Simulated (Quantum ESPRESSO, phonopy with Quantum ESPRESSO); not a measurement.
# BeSe (F-43m): phonons against volume, part 7 of 8

Aim: how the vibrations of BeSe shift with volume, and the expansion that follows.

Experimental results on record:
- bulk modulus 92 GPa near room temperature (given in “High-Throughput Prediction of Finite-Temperature Properties using the Quasi-Harmonic Approximation”, 2016, arXiv:1603.06924)

Quantum ESPRESSO 7.5; DFT PBE, scalar-relativistic, plane waves, GBRV ultrasoft pseudopotentials.

So far. Step 16 (Lattice dynamics at this volume, V/V0 0.985): The time given is that of the 2 pw.x runs on displaced cells behind this step.

The database entry behind the starting cell differs from later determinations by our own check (about 1.3 % short), so it need not match the best structure at ambient conditions.

## (17) Ground state at this cell, V/V0 1.03

A tight ground state at this cell gives the energy of this member; its pressure is the stress at this cutoff, which can carry an offset from the finite basis.

This step: DFT PBE, scalar-relativistic, plane waves, GBRV ultrasoft pseudopotentials (Quantum ESPRESSO 7.5).

System of this step: BeSe. The structure is cubic, space group F-43m (No. 216). Conventional cell: a = 5.232 Å, b = 5.232 Å, c = 5.232 Å, α = 90.00°, β = 90.00°, γ = 90.00°. Nearest to Be lie 4 Se at 2.27 Å. Nearest to Se lie 4 Be at 2.27 Å. Farther neighbours and most contacts between anions are not listed.

Contents of scf.in:

```
&control
   calculation = 'scf'
   prefix = 'x'
   outdir = './tmp'
   pseudo_dir = './pseudo'
   tprnfor = .true.
   tstress = .true.
/
&system
   ibrav = 0
   nat = 2
   ntyp = 2
   ecutwfc = 45.0
   ecutrho = 270.0
   occupations = 'fixed'
   nbnd = 7
/
&electrons
   conv_thr = 1.0d-12
   mixing_beta = 0.7
   electron_maxstep = 100
/
ATOMIC_SPECIES
 Be      9.0122  Be.upf
 Se     78.9710  Se.upf
CELL_PARAMETERS angstrom
     0.000000000    2.615864473    2.615864473
     2.615864473    0.000000000    2.615864473
     2.615864473    2.615864473    0.000000000
ATOMIC_POSITIONS crystal
 Be     0.000000000   0.000000000   0.000000000
 Se     0.250000000   0.250000000   0.250000000
K_POINTS automatic
 8 8 8 0 0 0
```

Command:

```bash
OMP_NUM_THREADS=1 mpirun -n 8 pw.x -nk 8 -in scf.in > scf.out
```

What it wrote:

```text
[banner, memory and clock lines left out]
Program PWSCF v.7.5

     Message from routine setup:
     using ibrav=0 with symmetry is DISCOURAGED, use correct ibrav instead

     G-vector sticks info

     bravais-lattice index     =            0
     lattice parameter (alat)  =       6.9908  a.u.
     unit-cell volume          =     241.5863 (a.u.)^3
     number of atoms/cell      =            2
     number of atomic types    =            2
     number of electrons       =        10.00
[...]
atom    2 type  2   force =    -0.00000000   -0.00000000    0.00000000

     Total force =     0.000000     Total SCF correction =     0.000000

     Computing stress (Cartesian axis) and pressure

          total   stress  (Ry/bohr**3)                   (kbar)     P=      -20.76
  -0.00014110  -0.00000000  -0.00000000          -20.76       -0.00       -0.00
  -0.00000000  -0.00014110   0.00000000           -0.00      -20.76        0.00
  -0.00000000   0.00000000  -0.00014110           -0.00        0.00      -20.76

     XML data file, charge density, pseudopotentials, collected wavefunctions
[key lines of the parts left out:]
!    total energy              =     -71.96566587 Ry
convergence has been achieved in   9 iterations
```

The job ended after 2.3 s (8 MPI ranks of Arm Neoverse V2, shared host).

The run ends at a pressure of -2.08 GPa.

## (18) Born charges and dielectric tensor

In a polar crystal the Born charges and ε∞ give the long-range dipole term that a finite supercell misses. They are those of this k-mesh and were not tested on a denser one; where the gap is small they converge slowly, and the LO modes with them.

Contents of ph.in:

```
phonons
&inputph
   prefix = 'x'
   outdir = './tmp'
   fildyn = 'x.dyn'
   tr2_ph = 1.0d-18
   epsil = .true.
/
0.000000000 0.000000000 0.000000000
```

scf.in is that of step 17.

Command:

```bash
OMP_NUM_THREADS=1 mpirun -n 8 ph.x -nk 8 -in ph.in > ph.out
```

What it wrote:

```text
[banner, memory and clock lines left out]
Program PHONON v.7.5

     ./tmp/x.save/

     IMPORTANT: XC functional enforced from input :
     Exchange-correlation= PBE
                           (   1   4   3   4   0   0   0)
     Any further DFT definition will be discarded
     Please, verify this is what you really want

     G-vector sticks info

     Reading collected, re-writing distributed wavefunctions in ./tmp/

     Number and degeneracy of irreps per q-point
       N         xq(1)         xq(2)         xq(3)   N irreps
[...]
freq (    1) =       0.285645 [THz] =       9.528078 [cm-1]
     freq (    2) =       0.285645 [THz] =       9.528078 [cm-1]
     freq (    3) =       0.285645 [THz] =       9.528078 [cm-1]
     freq (    4) =      14.187981 [THz] =     473.260105 [cm-1]
     freq (    5) =      14.187981 [THz] =     473.260105 [cm-1]
     freq (    6) =      14.187981 [THz] =     473.260105 [cm-1]
 **************************************************************************

     Mode symmetry, T_d (-43m)  point group:

     freq (   1-   3) =          9.5  [cm-1]   --> T_2  G_15 P_4   I+R
     freq (   4-   6) =        473.3  [cm-1]   --> T_2  G_15 P_4   I+R
```

Elapsed: 25 s, on 8 MPI ranks.

ε∞:

```
6.04 0.00 0.00
0.00 6.04 0.00
0.00 0.00 6.04
```

The Born charges sum to zero within 0.0040 e; the rest is removed before use. Acoustic frequencies in this log differ from zero by the error of the sum rule, which ph.x does not impose.

## (19) A displaced supercell

One atom (for the harmonic constants) or a pair of atoms (for the cubic ones) is moved by a few hundredths of an ångström; the forces on all atoms give a column of force constants. The threshold is tight because the forces are small.

System of this step: BeSe. It takes space group Cm (No. 8, monoclinic). Conventional cell: a = 12.815 Å, b = 7.399 Å, c = 7.399 Å, α = 90.00°, β = 125.26°, γ = 90.00°. Nearest to Be lie 4 Se at 2.25 to 2.28 Å. Nearest to Be lie 4 Se at 2.27 Å. Nearest to Be lie 4 Se at 2.27 Å. Farther neighbours and most contacts between anions are not listed.

Contents of disp-00001.in:

```
&control
   calculation = 'scf'
   prefix = 'x'
   outdir = './tmp'
   pseudo_dir = './pseudo'
   tprnfor = .true.
   disk_io = 'none'
/
&system
   ibrav = 0
   nat = 16
   ntyp = 2
   ecutwfc = 45.0
   ecutrho = 270.0
   occupations = 'fixed'
   nbnd = 42
/
&electrons
   conv_thr = 1.0d-11
   mixing_beta = 0.7
   electron_maxstep = 100
/
ATOMIC_SPECIES
 Be      9.0122  Be.upf
 Se     78.9710  Se.upf
CELL_PARAMETERS angstrom
     0.000000000    5.231728945    5.231728945
     5.231728945    0.000000000    5.231728945
     5.231728945    5.231728945    0.000000000
ATOMIC_POSITIONS crystal
 Be     0.002703148   0.000000000   0.000000000
 Be     0.500000000   0.000000000   0.000000000
 Be     0.000000000   0.500000000   0.000000000
 Be     0.500000000   0.500000000   0.000000000
 Be     0.000000000   0.000000000   0.500000000
 Be     0.500000000   0.000000000   0.500000000
 Be     0.000000000   0.500000000   0.500000000
 Be     0.500000000   0.500000000   0.500000000
 Se     0.125000000   0.125000000   0.125000000
 Se     0.625000000   0.125000000   0.125000000
 Se     0.125000000   0.625000000   0.125000000
 Se     0.625000000   0.625000000   0.125000000
 Se     0.125000000   0.125000000   0.625000000
 Se     0.625000000   0.125000000   0.625000000
 Se     0.125000000   0.625000000   0.625000000
 Se     0.625000000   0.625000000   0.625000000
K_POINTS automatic
 3 3 3 0 0 0
```

Command:

```bash
OMP_NUM_THREADS=1 mpirun -n 4 pw.x -nk 4 -in disp-00001.in > disp-00001.out
```

What it wrote:

```text
[banner, memory and clock lines left out]
Program PWSCF v.7.5

     Message from routine setup:
     using ibrav=0 with symmetry is DISCOURAGED, use correct ibrav instead

     G-vector sticks info

     bravais-lattice index     =            0
     lattice parameter (alat)  =      13.9817  a.u.
     unit-cell volume          =    1932.6905 (a.u.)^3
     number of atoms/cell      =           16
     number of atomic types    =            2
     number of electrons       =        80.00
[...]
atom    1 type  1   force =    -0.00015571   -0.00398815   -0.00398815
     atom    2 type  1   force =     0.00001739    0.00059806    0.00059806
     atom    3 type  1   force =     0.00028774   -0.00046159    0.00031152
[...]
atom   15 type  2   force =    -0.00001621   -0.00000469   -0.00000469
     atom   16 type  2   force =     0.00001579   -0.00000405   -0.00000405

     Total force =     0.006740     Total SCF correction =     0.000002
     Message from routine punch:
     Nothing written, as per user request (disk_io='none')
[key lines of the parts left out:]
!    total energy              =    -575.72310017 Ry
convergence has been achieved in  13 iterations
```

Wall time 64 s (4 MPI ranks).

## (20) Lattice dynamics at this volume, V/V0 1.03

This step: DFT PBE, scalar-relativistic, plane waves, GBRV ultrasoft pseudopotentials (phonopy with Quantum ESPRESSO 4.10.0 / 7.5).

Wall time 65 s (8 threads).

No mode is imaginary beyond numerical noise along the path. The highest zone-centre mode (no LO–TO term) moved by -4.2 % for a volume change of +3.0 %.

The time given is that of the 2 pw.x runs on displaced cells behind this step.

## (21) Self-consistent run, V/V0 0.97

A tight ground state at this cell gives the energy of this member; its pressure is the stress at this cutoff, which can carry an offset from the finite basis.

This step: DFT PBE, scalar-relativistic, plane waves, GBRV ultrasoft pseudopotentials (Quantum ESPRESSO 7.5).

System of this step: BeSe. Symmetry: F-43m, No. 216, cubic system. The conventional cell has a = 5.128 Å, b = 5.128 Å, c = 5.128 Å, α = 90.00°, β = 90.00°, γ = 90.00°. Be has 4 Se at 2.22 Å nearest. Nearest to Se lie 4 Be at 2.22 Å. Farther neighbours and most contacts between anions are not listed.

scf.in: that of step 18 with these lines changed.

```diff
@@ -26,5 +26,5 @@
 CELL_PARAMETERS angstrom
-     0.000000000    2.615864473    2.615864473
-     2.615864473    0.000000000    2.615864473
-     2.615864473    2.615864473    0.000000000
+     0.000000000    2.564051493    2.564051493
+     2.564051493    0.000000000    2.564051493
+     2.564051493    2.564051493    0.000000000
 ATOMIC_POSITIONS crystal
```

Command:

```bash
OMP_NUM_THREADS=1 mpirun -n 8 pw.x -nk 8 -in scf.in > scf.out
```

What it wrote:

```text
[banner, memory and clock lines left out]
Program PWSCF v.7.5

     Message from routine setup:
     using ibrav=0 with symmetry is DISCOURAGED, use correct ibrav instead

     G-vector sticks info

     bravais-lattice index     =            0
     lattice parameter (alat)  =       6.8524  a.u.
     unit-cell volume          =     227.5133 (a.u.)^3
     number of atoms/cell      =            2
     number of atomic types    =            2
     number of electrons       =        10.00
[...]
atom    2 type  2   force =    -0.00000000   -0.00000000    0.00000000

     Total force =     0.000000     Total SCF correction =     0.000000

     Computing stress (Cartesian axis) and pressure

          total   stress  (Ry/bohr**3)                   (kbar)     P=       24.68
   0.00016775   0.00000000   0.00000000           24.68        0.00        0.00
  -0.00000000   0.00016775   0.00000000           -0.00       24.68        0.00
   0.00000000   0.00000000   0.00016775            0.00        0.00       24.68

     XML data file, charge density, pseudopotentials, collected wavefunctions
[key lines of the parts left out:]
!    total energy              =     -71.96555987 Ry
convergence has been achieved in   9 iterations
```

The job ended after 2.1 s (8 MPI ranks; 16 s of CPU time).

The run ends at a pressure of 2.47 GPa.

## (22) Born charges and dielectric tensor

In a polar crystal the Born charges and ε∞ give the long-range dipole term that a finite supercell misses. They are those of this k-mesh and were not tested on a denser one; where the gap is small they converge slowly, and the LO modes with them.

ph.in is that of step 18.

scf.in is that of step 21.

Command:

```bash
OMP_NUM_THREADS=1 mpirun -n 8 ph.x -nk 8 -in ph.in > ph.out
```

What it wrote:

```text
[banner, memory and clock lines left out]
Program PHONON v.7.5

     ./tmp/x.save/

     IMPORTANT: XC functional enforced from input :
     Exchange-correlation= PBE
                           (   1   4   3   4   0   0   0)
     Any further DFT definition will be discarded
     Please, verify this is what you really want

     G-vector sticks info

     Reading collected, re-writing distributed wavefunctions in ./tmp/

     Number and degeneracy of irreps per q-point
       N         xq(1)         xq(2)         xq(3)   N irreps
[...]
freq (    1) =      -0.359747 [THz] =     -11.999853 [cm-1]
     freq (    2) =      -0.359747 [THz] =     -11.999853 [cm-1]
     freq (    3) =      -0.359747 [THz] =     -11.999853 [cm-1]
     freq (    4) =      15.391018 [THz] =     513.389105 [cm-1]
     freq (    5) =      15.391018 [THz] =     513.389105 [cm-1]
     freq (    6) =      15.391018 [THz] =     513.389105 [cm-1]
 **************************************************************************

     Mode symmetry, T_d (-43m)  point group:

     freq (   1-   3) =        -12.0  [cm-1]   --> T_2  G_15 P_4   I+R
     freq (   4-   6) =        513.4  [cm-1]   --> T_2  G_15 P_4   I+R
```

Elapsed: 24 s, on 8 MPI ranks.

The Born charges sum to zero within 0.0062 e; the rest is removed before use. Acoustic frequencies in this log differ from zero by the error of the sum rule, which ph.x does not impose.

## (23) A displaced supercell

One atom (for the harmonic constants) or a pair of atoms (for the cubic ones) is moved by a few hundredths of an ångström; the forces on all atoms give a column of force constants. The threshold is tight because the forces are small.

System of this step: BeSe. The structure is monoclinic, space group Cm (No. 8). Conventional cell: a = 12.561 Å, b = 7.252 Å, c = 7.252 Å, α = 90.00°, β = 125.26°, γ = 90.00°. Nearest to Be lie 4 Se at 2.20 to 2.24 Å. Be has 4 Se at 2.22 Å nearest. Nearest to Be lie 4 Se at 2.22 Å. Nearest to Be lie 4 Se at 2.22 Å. Farther neighbours and most contacts between anions are not listed.

disp-00001.in: that of step 19 with these lines changed.

```diff
@@ -26,7 +26,7 @@
 CELL_PARAMETERS angstrom
-     0.000000000    5.231728945    5.231728945
-     5.231728945    0.000000000    5.231728945
-     5.231728945    5.231728945    0.000000000
+     0.000000000    5.128102986    5.128102986
+     5.128102986    0.000000000    5.128102986
+     5.128102986    5.128102986    0.000000000
 ATOMIC_POSITIONS crystal
- Be     0.002703148   0.000000000   0.000000000
+ Be     0.002757771   0.000000000   0.000000000
  Be     0.500000000   0.000000000   0.000000000
```

Command:

```bash
OMP_NUM_THREADS=1 mpirun -n 4 pw.x -nk 4 -in disp-00001.in > disp-00001.out
```

What it wrote:

```text
[banner, memory and clock lines left out]
Program PWSCF v.7.5

     Message from routine setup:
     using ibrav=0 with symmetry is DISCOURAGED, use correct ibrav instead

     G-vector sticks info

     bravais-lattice index     =            0
     lattice parameter (alat)  =      13.7047  a.u.
     unit-cell volume          =    1820.1065 (a.u.)^3
     number of atoms/cell      =           16
     number of atomic types    =            2
     number of electrons       =        80.00
[...]
atom    1 type  1   force =    -0.00018239   -0.00471871   -0.00471871
     atom    2 type  1   force =     0.00000286    0.00061510    0.00061510
     atom    3 type  1   force =     0.00029216   -0.00047523    0.00032365
[...]
atom   15 type  2   force =    -0.00001900   -0.00000599   -0.00000599
     atom   16 type  2   force =     0.00001670   -0.00000576   -0.00000576

     Total force =     0.008061     Total SCF correction =     0.000007
     Message from routine punch:
     Nothing written, as per user request (disk_io='none')
[key lines of the parts left out:]
!    total energy              =    -575.72197389 Ry
convergence has been achieved in  12 iterations
```

Run time: 55 s. Hardware: 4 MPI ranks.

## (24) Lattice dynamics at this volume, V/V0 0.97

This step: DFT PBE, scalar-relativistic, plane waves, GBRV ultrasoft pseudopotentials (phonopy with Quantum ESPRESSO 4.10.0 / 7.5).

Elapsed: 61 s, on 8 threads.

No mode is imaginary beyond numerical noise along the path. The highest zone-centre mode (no LO–TO term) moved by +4.4 % for a volume change of -3.0 %.

The time given is that of the 2 pw.x runs on displaced cells behind this step.

## (25) Self-consistent run, V/V0 1.045

A tight ground state at this cell gives the energy of this member; its pressure is the stress at this cutoff, which can carry an offset from the finite basis.

This step: DFT PBE, scalar-relativistic, plane waves, GBRV ultrasoft pseudopotentials (Quantum ESPRESSO 7.5).

System of this step: BeSe. The structure is cubic, space group F-43m (No. 216). The conventional cell has a = 5.257 Å, b = 5.257 Å, c = 5.257 Å, α = 90.00°, β = 90.00°, γ = 90.00°. Nearest to Be lie 4 Se at 2.28 Å. Nearest to Se lie 4 Be at 2.28 Å. Farther neighbours and most contacts between anions are not listed.

scf.in: that of step 22 with these lines changed.

```diff
@@ -26,5 +26,5 @@
 CELL_PARAMETERS angstrom
-     0.000000000    2.564051493    2.564051493
-     2.564051493    0.000000000    2.564051493
-     2.564051493    2.564051493    0.000000000
+     0.000000000    2.628501695    2.628501695
+     2.628501695    0.000000000    2.628501695
+     2.628501695    2.628501695    0.000000000
 ATOMIC_POSITIONS crystal
```

Command:

```bash
OMP_NUM_THREADS=1 mpirun -n 8 pw.x -nk 8 -in scf.in > scf.out
```

What it wrote:

```text
[banner, memory and clock lines left out]
Program PWSCF v.7.5

     Message from routine setup:
     using ibrav=0 with symmetry is DISCOURAGED, use correct ibrav instead

     G-vector sticks info

     bravais-lattice index     =            0
     lattice parameter (alat)  =       7.0246  a.u.
     unit-cell volume          =     245.1046 (a.u.)^3
     number of atoms/cell      =            2
     number of atomic types    =            2
     number of electrons       =        10.00
[...]
atom    2 type  2   force =     0.00000000    0.00000000   -0.00000000

     Total force =     0.000000     Total SCF correction =     0.000000

     Computing stress (Cartesian axis) and pressure

          total   stress  (Ry/bohr**3)                   (kbar)     P=      -30.18
  -0.00020513  -0.00000000   0.00000000          -30.18       -0.00        0.00
   0.00000000  -0.00020513   0.00000000            0.00      -30.18        0.00
   0.00000000   0.00000000  -0.00020513            0.00        0.00      -30.18

     XML data file, charge density, pseudopotentials, collected wavefunctions
[key lines of the parts left out:]
!    total energy              =     -71.96506004 Ry
convergence has been achieved in   8 iterations
```

It took 2.2 s on 8 MPI ranks.

The run ends at a pressure of -3.02 GPa.

## (26) Born charges and dielectric tensor

In a polar crystal the Born charges and ε∞ give the long-range dipole term that a finite supercell misses. They are those of this k-mesh and were not tested on a denser one; where the gap is small they converge slowly, and the LO modes with them.

ph.in is that of step 22.

scf.in is that of step 25.

Command:

```bash
OMP_NUM_THREADS=1 mpirun -n 8 ph.x -nk 8 -in ph.in > ph.out
```

What it wrote:

```text
[banner, memory and clock lines left out]
Program PHONON v.7.5

     ./tmp/x.save/

     IMPORTANT: XC functional enforced from input :
     Exchange-correlation= PBE
                           (   1   4   3   4   0   0   0)
     Any further DFT definition will be discarded
     Please, verify this is what you really want

     G-vector sticks info

     Reading collected, re-writing distributed wavefunctions in ./tmp/

     Number and degeneracy of irreps per q-point
       N         xq(1)         xq(2)         xq(3)   N irreps
[...]
freq (    1) =       0.258527 [THz] =       8.623525 [cm-1]
     freq (    2) =       0.258527 [THz] =       8.623525 [cm-1]
     freq (    3) =       0.258527 [THz] =       8.623525 [cm-1]
     freq (    4) =      13.888909 [THz] =     463.284122 [cm-1]
     freq (    5) =      13.888909 [THz] =     463.284122 [cm-1]
     freq (    6) =      13.888909 [THz] =     463.284122 [cm-1]
 **************************************************************************

     Mode symmetry, T_d (-43m)  point group:

     freq (   1-   3) =          8.6  [cm-1]   --> T_2  G_15 P_4   I+R
     freq (   4-   6) =        463.3  [cm-1]   --> T_2  G_15 P_4   I+R
```

Wall time 25 s (8 MPI ranks).

ε∞:

```
6.02 0.00 0.00
0.00 6.02 0.00
0.00 0.00 6.02
```

The Born charges sum to zero within 0.0037 e; the rest is removed before use. Acoustic frequencies in this log differ from zero by the error of the sum rule, which ph.x does not impose.

[end of part 7 of 8]

[Logs are printed without paths, hosts, clocks, repeated set-up lines and the standing remarks that a program may print on its own settings, such as how far it seeks lower states.]

[Hosts, paths, dates, database ids (printed as entryN), source tags and the programs' standing remarks are cut or masked in the printed files.]

[A step with changed settings may run another functional than the one named; its input shows which.]

[Of the runs on displaced cells, only some may be shown.]
